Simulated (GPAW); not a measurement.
## S K ELNES/XANES of BaS (Fm-3m) from DFT

What does one-electron theory with a core hole give for the S K edge of BaS (Fm-3m)?

Main program and level: GPAW 26.7.0; X-ray absorption from dipole matrix elements to empty bands, plane-wave PAW PBE.

**1. Set-up**

Symmetry: Fm-3m, No. 225, cubic system. Conventional cell: a = 6.388 Å, b = 6.388 Å, c = 6.388 Å, α = 90.00°, β = 90.00°, γ = 90.00°. Nearest to Ba lie 6 S at 3.19 Å. Nearest to S lie 6 Ba at 3.19 Å. Farther neighbours and most contacts between anions are not listed.

Structure file:

```cif
data_structure
_symmetry_space_group_name_H-M 'P 1'
_symmetry_Int_Tables_number 1
_cell_length_a 4.5166
_cell_length_b 4.5166
_cell_length_c 4.5166
_cell_angle_alpha 60.000
_cell_angle_beta 60.000
_cell_angle_gamma 60.000
_cell_volume 65.15
loop_
_atom_site_label
_atom_site_type_symbol
_atom_site_fract_x
_atom_site_fract_y
_atom_site_fract_z
_atom_site_occupancy
Ba1 Ba 0.00000 0.00000 0.00000 1
S2 S 0.50000 0.50000 0.50000 1
```

**2. Ground state of the crystal**

A plain self-consistent run shows whether there is a gap, which decides the set-up of the core-hole run.

Input file scf.py:

```python
import numpy as np
from ase import Atoms
from ase.parallel import parprint, paropen
from gpaw import GPAW, PW, FermiDirac, Mixer, MixerDif, setup_paths
from gpaw.test import gen
setup_paths.insert(0, '.')
gen('S', name='nch1s', xcname='PBE', corehole=(1, 0, 0), write_xml=True)
from gpaw.mpi import world
world.barrier()

atoms = Atoms('BaS',
    cell=[[0, 3.19375, 3.19375],
     [3.19375, 0, 3.19375],
     [3.19375, 3.19375, 0]],
    scaled_positions=[[0, 0, 0],
     [0.5, 0.5, 0.5]],
    pbc=True)
atoms.calc = calc = GPAW(legacy_gpaw=True, mode=PW(430, force_complex_dtype=True), xc='PBE', setups={1: 'nch1s'},
    kpts={'size': (7, 7, 7), 'gamma': True}, occupations=FermiDirac(0.05),
    charge=0, mixer=Mixer(0.1, 5, 50), maxiter=150,
    convergence={'density': 0.0001, 'eigenstates': 1e-6}, txt='scf.txt')
energy = atoms.get_potential_energy() + calc.get_reference_energy()
ef = calc.get_fermi_level()
out = dict(energy=energy, fermi=ef, forces=atoms.get_forces().tolist())
parprint(f'all-electron energy {energy:.4f} eV, Fermi level {ef:.4f} eV')
ev = np.array([[calc.get_eigenvalues(k, s) for k in range(len(calc.get_ibz_k_points()))] for s in range(calc.get_number_of_spins())])
out['homo'], out['lumo'], out['counts'] = ev[ev < ef].max(), ev[ev > ef].min(), sorted(set((ev < ef).sum((0, 2)).tolist()))
out['filled'] = (ev[:, 0] < ef).sum(1).tolist()
import json
with paropen('out.json', 'w') as f:
    json.dump(out, f)
```

Run with:

```console
$ OMP_NUM_THREADS=1 mpirun -n 4 gpaw python scf.py
```

Numbers of over 12 decimals in the logs are rounded to 6 here.

Log:

```text
Input parameters:
  convergence: {density: 0.0001,
                eigenstates: 1e-06}
  kpts: {gamma: True,
         size: (7, 7, 7)}
  maxiter: 150
  mixer: {backend: pulay,
          beta: 0.1,
          method: separate,
          nmaxold: 5,
          weight: 50}
  mode: {ecut: 430.0,
         force_complex_dtype: True,
         name: pw}
  occupations: {fixmagmom: False,
                name: fermi-dirac,
                width: 0.05}
  setups: {1: nch1s}
  xc: PBE

Initialize ...

[... PAW data sets ...]

Reference energy: -232135.462710  # eV

Spin-paired calculation

[... convergence settings ...]
Symmetries present (total): 48
  [... symmetry matrices ...]

343 k-points: 7 x 7 x 7 Monkhorst-Pack grid
20 k-points in the irreducible part of the Brillouin zone
       k-points in crystal coordinates                weights
   0:     0.00000000    0.00000000    0.00000000          1/343
   1:     0.14285714    0.14285714    0.00000000          6/343
   2:     0.14285714    0.14285714    0.14285714          8/343
   3:     0.28571429    0.14285714    0.14285714         12/343
   4:     0.28571429    0.28571429    0.00000000          6/343
   5:     0.28571429    0.28571429    0.14285714         24/343
   6:     0.28571429    0.28571429    0.28571429          8/343
   7:     0.42857143   -0.28571429   -0.28571429         12/343
   8:     0.42857143    0.28571429   -0.42857143         48/343
   9:     0.42857143    0.28571429   -0.28571429         24/343
          ...
  19:     0.42857143    0.42857143    0.42857143          8/343

Wave functions: Plane wave expansion
  Cutoff energy: 430.000 eV
  Number of coefficients (min, max): 1315, 1363
  Pulay-stress correction: 0.000000 eV/Ang^3 (de/decut=0.000000)
  Using FFTW library
  Wavefunction extrapolation:
    Improved wavefunction reuse through dual PAW basis

Occupation numbers: Fermi-Dirac:
  width: 0.0500  # eV

Eigensolver
   Davidson(niter=2)

Densities:
  Coarse grid: 24*24*24 grid
  Fine grid: 48*48*48 grid
  Total Charge: 0.000000

Density mixing:
  Method: separate
  Backend: pulay
  Linear mixing parameter: 0.1
  old densities: 5
  Width of damping distribution: 1.1
  Damping of long wavelength oscillations: 50

[... Hamiltonian set-up ...]
Number of atoms: 2
Number of atomic orbitals: 9
Number of bands in calculation: 9
Number of valence electrons: 16
Bands to converge: occupied

... initialized

Initializing position-dependent things.

Density initialized from atomic densities
Creating initial wave functions:
  9 bands from LCAO basis set

                 S

       Ba

Atomic positions and initial magnetic moments

Positions:
   0 Ba     0.000000    0.000000    0.000000    ( 0.0000,  0.0000,  0.0000)
   1 S      3.193750    3.193750    3.193750    ( 0.0000,  0.0000,  0.0000)

Unit cell:
           periodic     x           y           z      points  spacing
  1. axis:    yes    0.000000    3.193750    3.193750    24     0.1537
  2. axis:    yes    3.193750    0.000000    3.193750    24     0.1537
  3. axis:    yes    3.193750    3.193750    0.000000    24     0.1537

  Lengths:   4.516645   4.516645   4.516645
  Angles:   60.000000  60.000000  60.000000

Effective grid spacing dv^(1/3) = 0.1677

iter:   1   -10.545050
iter:   2   -10.350241   -1.32  -0.97
iter:   3   -10.125125   -1.38  -1.08
iter:   4   -10.195947   -1.55  -1.35
iter:   5   -10.152892   -2.35  -1.58
iter:   6   -10.158555   -2.89  -2.33
iter:   7   -10.154876c  -3.10  -2.21
iter:   8   -10.154758c  -4.57  -2.68
iter:   9   -10.154961c  -4.85  -2.69
iter:  10   -10.154490c  -4.53  -2.59
iter:  11   -10.154457c  -5.01  -3.03
iter:  12   -10.154513c  -4.76  -3.43
iter:  13   -10.154457c  -5.42  -3.12
iter:  14   -10.154461c  -5.60  -3.80
iter:  15   -10.154458c  -5.81  -3.57
iter:  16   -10.154458c  -6.03c -3.80
iter:  17   -10.154457c  -7.65c -3.80
iter:  18   -10.154456c  -7.08c -3.97
iter:  19   -10.154456c  -7.76c -4.59c

Converged after 19 iterations.

Dipole moment: (0.000000, 0.000000, 0.000000) |e|*Ang

Energy contributions relative to reference atoms: (reference = -232135.462710)

Kinetic:        +11.558480
Potential:      -10.065153
External:        +0.000000
XC:             -11.595978
Entropy (-ST):   -0.000000
Local:           -0.051805
SIC:             +0.000000
--------------------------
Free energy:    -10.154456
Extrapolated:   -10.154456

Showing only first 2 kpts
 Kpt  Band  Eigenvalues  Occupancy
  0     6      4.86126    2.00000
  0     7      4.86126    2.00000
  0     8      8.48292    0.00000

  1     6      4.76948    2.00000
  1     7      4.76948    2.00000
  1     8      9.02523    0.00000

Fermi level: 6.10768

Gap: 2.560 eV
Transition (v -> c):
  (s=0, k=0, n=7, [0.00, 0.00, 0.00]) -> (s=0, k=15, n=8, [0.43, 0.43, -0.14])
Direct/indirect transitions are different
Direct gap: 2.878 eV
Transition at: (s=0, k=15, n=7, [0.43, 0.43, -0.14])

Forces in eV/Ang:
  0 Ba    0.00000    0.00000   -0.00000
  1 S     0.00000   -0.00000   -0.00000
Scalar-relativistic atomic PBE calculation for S (Sulfur, Z=16)
Core hole in 1s state (1s occupation: 2.0)
450 radial gridpoints.
|------------------------------------------------|
|------------------------------------------------|
[... the atom generator's iteration count ...]

Energy contributions:
-------------------------
Kinetic:     +400.475044
XC:           -25.464799
Potential:   -774.020431
-------------------------
Total:       -399.010186

state      eigenvalue         ekin         rmax
-----------------------------------------------
1s^2.0 :   -88.400017   122.217219        0.063
2s^2.0 :    -7.779192    18.562705        0.388
2p^6.0 :    -5.751522    17.633089        0.326
3s^2.0 :    -0.634076     2.729428        1.412
3p^4.0 :    -0.257545     1.914451        1.605
-----------------------------------------------
(units: Bohr and Hartree)

Generating PAW setup
Kinetic energy of the core from tauc = 388.453022
Cutoffs:
rc(s)=1.840
rc(p)=1.850
rc(d)=1.700
rc(vbar)=1.720
rc(comp)=1.430
rc(nct)=1.850

Kinetic energy of the core states: 387.358382
Charge: 0.0
Core electrons: 10.0
Valence electrons: 6.0
Pseudo-core charge: 0.058697
Shape function alpha=4.890
Pseudo-electron charge 6.443685
state    eigenvalue         norm
--------------------------------
3s(2) :    -0.634076     1.192540
*s    :     0.365924
3p(4) :    -0.257545     0.999977
*p    :     0.742455
*d    :     0.000000
--------------------------------

Diagonalizing with gridspacing h=0.050

state   all-electron     PAW
-------------------------------
3s:      -0.634076    -0.634693
3p:      -0.257545    -0.257957
*d:                    0.042231
*f:                    0.074234
-------------------------------
all-electron energy -232145.6172 eV, Fermi level 6.1077 eV
```

It took 5 s on 4 MPI ranks of AMD EPYC 9R14 (Zen 4), shared host; peak memory 0.18 GiB; 19 s of CPU time.

The mesh shows a gap of 2.56 eV, so the hole is first treated in a charged cell, without the excited electron.

**3. Spectrum without a core hole, S atom 2**

This cheap baseline ignores the attraction of the hole: it shows the absorber's empty states as they are in the ground state. The data set with a hole of occupation 0 only carries the core orbital.

The absorber has 6 Ba at 3.19 Å (octahedral, site symmetry m-3m).

Input file xas.py:

```python
import numpy as np
from ase import Atoms
from ase.parallel import parprint, paropen
from gpaw import GPAW, PW, FermiDirac, Mixer, MixerDif, setup_paths
from gpaw.test import gen
setup_paths.insert(0, '.')
gen('S', name='nch1s', xcname='PBE', corehole=(1, 0, 0), write_xml=True)
from gpaw.mpi import world
world.barrier()

atoms = Atoms('BaS',
    cell=[[0, 3.19375, 3.19375],
     [3.19375, 0, 3.19375],
     [3.19375, 3.19375, 0]],
    scaled_positions=[[0, 0, 0],
     [0.5, 0.5, 0.5]],
    pbc=True)
atoms.calc = calc = GPAW(legacy_gpaw=True, mode=PW(430, force_complex_dtype=True), xc='PBE', setups={1: 'nch1s'},
    kpts={'size': (7, 7, 7), 'gamma': True}, occupations=FermiDirac(0.02),
    charge=0, mixer=Mixer(0.1, 5, 50), maxiter=150,
    convergence={'density': 0.0001, 'eigenstates': 1e-6}, txt='scf.txt')
energy = atoms.get_potential_energy() + calc.get_reference_energy()
ef = calc.get_fermi_level()
out = dict(energy=energy, fermi=ef, forces=atoms.get_forces().tolist())
parprint(f'all-electron energy {energy:.4f} eV, Fermi level {ef:.4f} eV')
ev = np.array([[calc.get_eigenvalues(k, s) for k in range(len(calc.get_ibz_k_points()))] for s in range(calc.get_number_of_spins())])
out['homo'], out['lumo'], out['counts'] = ev[ev < ef].max(), ev[ev > ef].min(), sorted(set((ev < ef).sum((0, 2)).tolist()))
out['filled'] = (ev[:, 0] < ef).sum(1).tolist()

from ase.units import Ha
from gpaw.xas import dipole_matrix_elements
nb = int(calc.get_number_of_electrons() / 2) + 42
top, nb = nb, nb + 8 + nb // 12
nscf = calc.fixed_density(kpts={'size': (6, 6, 6), 'gamma': True}, nbands=nb,
    convergence={'bands': top, 'eigenstates': 5e-3}, maxiter=60, txt='nscf.txt')
cell = atoms.cell.array
ops = [cell.T @ U.T @ np.linalg.inv(cell.T) for U in nscf.wfs.kd.symmetry.op_scc]
filled = [8]  # bands filled in the ground state, by spin
E = np.arange(-25, 34, 0.1)
fwhm = np.interp(E, [4, 25], [0.9, 3.5])
Y, X, zero, highest = 0, 0, 1e9, 1e9
for spin in range(nscf.get_number_of_spins()):
    wfs = nscf.wfs
    mine = wfs.bd.get_slice()  # this rank's bands
    A = dipole_matrix_elements(wfs.setups[1])
    eps = np.zeros((wfs.kd.nibzkpts, nb))
    d = np.zeros((3, A.shape[1], wfs.kd.nibzkpts, nb), complex)
    for kpt in wfs.kpt_u:
        if kpt.s == spin and 1 in kpt.P_ani:
            eps[kpt.k, mine] = kpt.eps_n * Ha
            d[:, :, kpt.k, mine] = (kpt.weight * wfs.nspins / 2) ** 0.5 * np.inner(A, kpt.P_ani[1])
    world.sum(eps)
    world.sum(d)
    T = np.einsum('amkn,bmkn->abkn', d, d.conj()).real
    T = sum(np.einsum('ai,ijkn,bj->abkn', R, T, R) for R in ops) / len(ops)
    empty = np.ones_like(eps, bool) & (np.arange(nb) >= filled[spin])
    zero, highest = min(zero, eps[empty].min()), min(highest, eps[:, top - 1].min())
    lines = [(eps, T, empty)] if spin == 0 else lines + [(eps, T, empty)]
for eps, T, empty in lines:
    f = np.einsum('aakn->akn', T).reshape(3, -1)
    x = eps.ravel() - zero
    w = np.interp(x, E, fwhm) / 2.35482
    g = np.exp(-0.5 * ((E[:, None] - x) / w) ** 2) / (w * (2 * np.pi) ** 0.5)
    Y = Y + (f * empty.ravel()) @ g.T
    X = X + (f * ~empty.ravel()) @ g.T
out.update(E=E.round(2).tolist(), xas=Y.tolist(), xes=X.tolist(), zero=zero, valid=highest - zero, nk=len(eps), nb=nb)
for i in range(0, len(E), 10):
    parprint(f'{E[i]:7.2f}', *(f'{v:10.3e}' for v in Y[:, i]))
import json
with paropen('out.json', 'w') as f:
    json.dump(out, f)
```

Run with:

```console
$ OMP_NUM_THREADS=1 mpirun -n 4 gpaw python xas.py
```

Log:

```text
Input parameters:
  convergence: {density: 0.0001,
                eigenstates: 1e-06}
  kpts: {gamma: True,
         size: (7, 7, 7)}
  maxiter: 150
  mixer: {backend: pulay,
          beta: 0.1,
          method: separate,
          nmaxold: 5,
          weight: 50}
  mode: {ecut: 430.0,
         force_complex_dtype: True,
         name: pw}
  occupations: {fixmagmom: False,
                name: fermi-dirac,
[...]
*p    :     0.742455
*d    :     0.000000
--------------------------------

Diagonalizing with gridspacing h=0.050

state   all-electron     PAW
-------------------------------
3s:      -0.634076    -0.634693
3p:      -0.257545    -0.257957
*d:                    0.042231
*f:                    0.074234
-------------------------------
all-electron energy -232145.6172 eV, Fermi level 5.9077 eV
[...]
32.00  2.864e-06  2.864e-06  2.864e-06
  33.00  2.930e-06  2.930e-06  2.930e-06
[key lines of the parts left out:]
Converged after 19 iterations.
Dipole moment: (0.000000, 0.000000, 0.000000) |e|*Ang
Free energy:    -10.154456
Fermi level: 5.90768
```

It took 6.8 s on 4 MPI ranks; peak memory 0.2 GiB; 26 s of CPU time.

The S K spectrum, S atom 2, no core hole (energy from the lowest empty level; intensity scaled to a mean of 1 over the first 20 eV):

```csv
E (eV),intensity
-2.0,0.00
-1.0,0.00
0.0,0.02
1.0,0.25
2.0,0.66
3.0,1.01
4.0,1.70
5.0,0.99
6.0,1.46
7.0,2.09
8.0,1.01
9.0,0.76
10.0,0.67
11.0,0.81
12.0,0.94
13.0,0.97
14.0,1.08
15.0,0.99
16.0,0.98
17.0,1.04
18.0,1.00
19.0,0.94
20.0,1.01
21.0,1.13
22.0,1.14
23.0,1.00
24.0,0.84
25.0,0.73
26.0,0.69
27.0,0.71
28.0,0.76
29.0,0.83
30.0,0.90
31.0,0.96
```

Main maxima below 24 eV (height): 3.7 eV (1.80), 6.8 eV (2.17), 14.0 eV (1.08), 17.2 eV (1.04) and 21.5 eV (1.16). A K edge sees empty p states on the absorber.

The same matrix elements for filled bands give the S K emission of S atom 2 (ground-state approximation; energy from the lowest empty level, largest value 1):

```csv
E (eV),emission
-24.00,0.00
-23.25,0.00
-22.50,0.00
-21.75,0.00
-21.00,0.00
-20.25,0.00
-19.50,0.00
-18.75,0.00
-18.00,0.00
-17.25,0.00
-16.50,0.00
-15.75,0.00
-15.00,0.00
-14.25,0.00
-13.50,0.01
-12.75,0.00
-12.00,0.00
-11.25,0.00
-10.50,0.00
-9.75,0.00
-9.00,0.00
-8.25,0.00
-7.50,0.00
-6.75,0.00
-6.00,0.00
-5.25,0.00
-4.50,0.02
-3.75,0.33
-3.00,0.95
-2.25,0.54
-1.50,0.03
-0.75,0.00
0.00,0.00
0.75,0.00
1.50,0.00
2.25,0.00
3.00,0.00
```

Emission maxima: -2.8 eV (1.00).

**4. Reference energy of the supercell**

The photon energy needs a difference of total energies, so the cell and mesh of the coming hole run are first run without a hole.

Changes to scf.py since step 2:

```diff
@@ -10,11 +10,17 @@
 
-atoms = Atoms('BaS',
-    cell=[[0, 3.19375, 3.19375],
-     [3.19375, 0, 3.19375],
-     [3.19375, 3.19375, 0]],
+atoms = Atoms('Ba4S4',
+    cell=[[0, 0, 6.3875],
+     [6.3875, 0, 0],
+     [0, 6.3875, 0]],
     scaled_positions=[[0, 0, 0],
-     [0.5, 0.5, 0.5]],
+     [0, 0.5, 0.5],
+     [0.5, 0.5, 0],
+     [0.5, 0, 0.5],
+     [0.5, 0.5, 0.5],
+     [0.5, 0, 0],
+     [0, 0, 0.5],
+     [0, 0.5, 0]],
     pbc=True)
-atoms.calc = calc = GPAW(legacy_gpaw=True, mode=PW(430, force_complex_dtype=True), xc='PBE', setups={1: 'nch1s'},
-    kpts={'size': (7, 7, 7), 'gamma': True}, occupations=FermiDirac(0.05),
+atoms.calc = calc = GPAW(legacy_gpaw=True, mode=PW(430, force_complex_dtype=True), xc='PBE', setups={4: 'nch1s'},
+    kpts={'size': (3, 3, 3), 'gamma': True}, occupations=FermiDirac(0.02),
     charge=0, mixer=Mixer(0.1, 5, 50), maxiter=150,
```

Run with:

```console
$ OMP_NUM_THREADS=1 mpirun -n 4 gpaw python scf.py
```

Log:

```text
Input parameters:
  convergence: {density: 0.0001,
                eigenstates: 1e-06}
  kpts: {gamma: True,
         size: (3, 3, 3)}
  maxiter: 150
  mixer: {backend: pulay,
          beta: 0.1,
          method: separate,
          nmaxold: 5,
          weight: 50}
  mode: {ecut: 430.0,
         force_complex_dtype: True,
         name: pw}
  occupations: {fixmagmom: False,
                name: fermi-dirac,
[...]
3s(2) :    -0.634076     1.192540
*s    :     0.365924
3p(4) :    -0.257545     0.999977
*p    :     0.742455
*d    :     0.000000
--------------------------------

Diagonalizing with gridspacing h=0.050

state   all-electron     PAW
-------------------------------
3s:      -0.634076    -0.634693
3p:      -0.257545    -0.257957
*d:                    0.042231
*f:                    0.074234
-------------------------------
all-electron energy -928582.4303 eV, Fermi level 5.9077 eV
[key lines of the parts left out:]
Converged after 15 iterations.
Dipole moment: (0.000000, 0.000000, 0.000000) |e|*Ang
Free energy:    -40.580389
Fermi level: 5.90773
```

Elapsed: 6.4 s, on 4 MPI ranks; peak memory 0.23 GiB.

Reference energy: -928582.430 eV with the cores included.

[end of part 1 of 3]

[Banner, clock and machine lines of the logs are left out without a mark of their own.]

[Logs are printed without paths, hosts, clocks, repeated set-up lines and the standing remarks that a program may print on its own settings, such as how far it seeks lower states.]

[Hosts, paths, dates, database ids (printed as entryN), source tags and the programs' standing remarks are cut or masked in the printed files.]

[Lists of maxima count a maximum above −3 eV only where it reaches 4 % of the highest in the window and stands out from its surroundings by 2 % of it (1.5 % where it reaches 55 %); shoulders and weaker maxima are passed over, and of the rest the first, up to two pre-edge ones and the few strongest are named.]
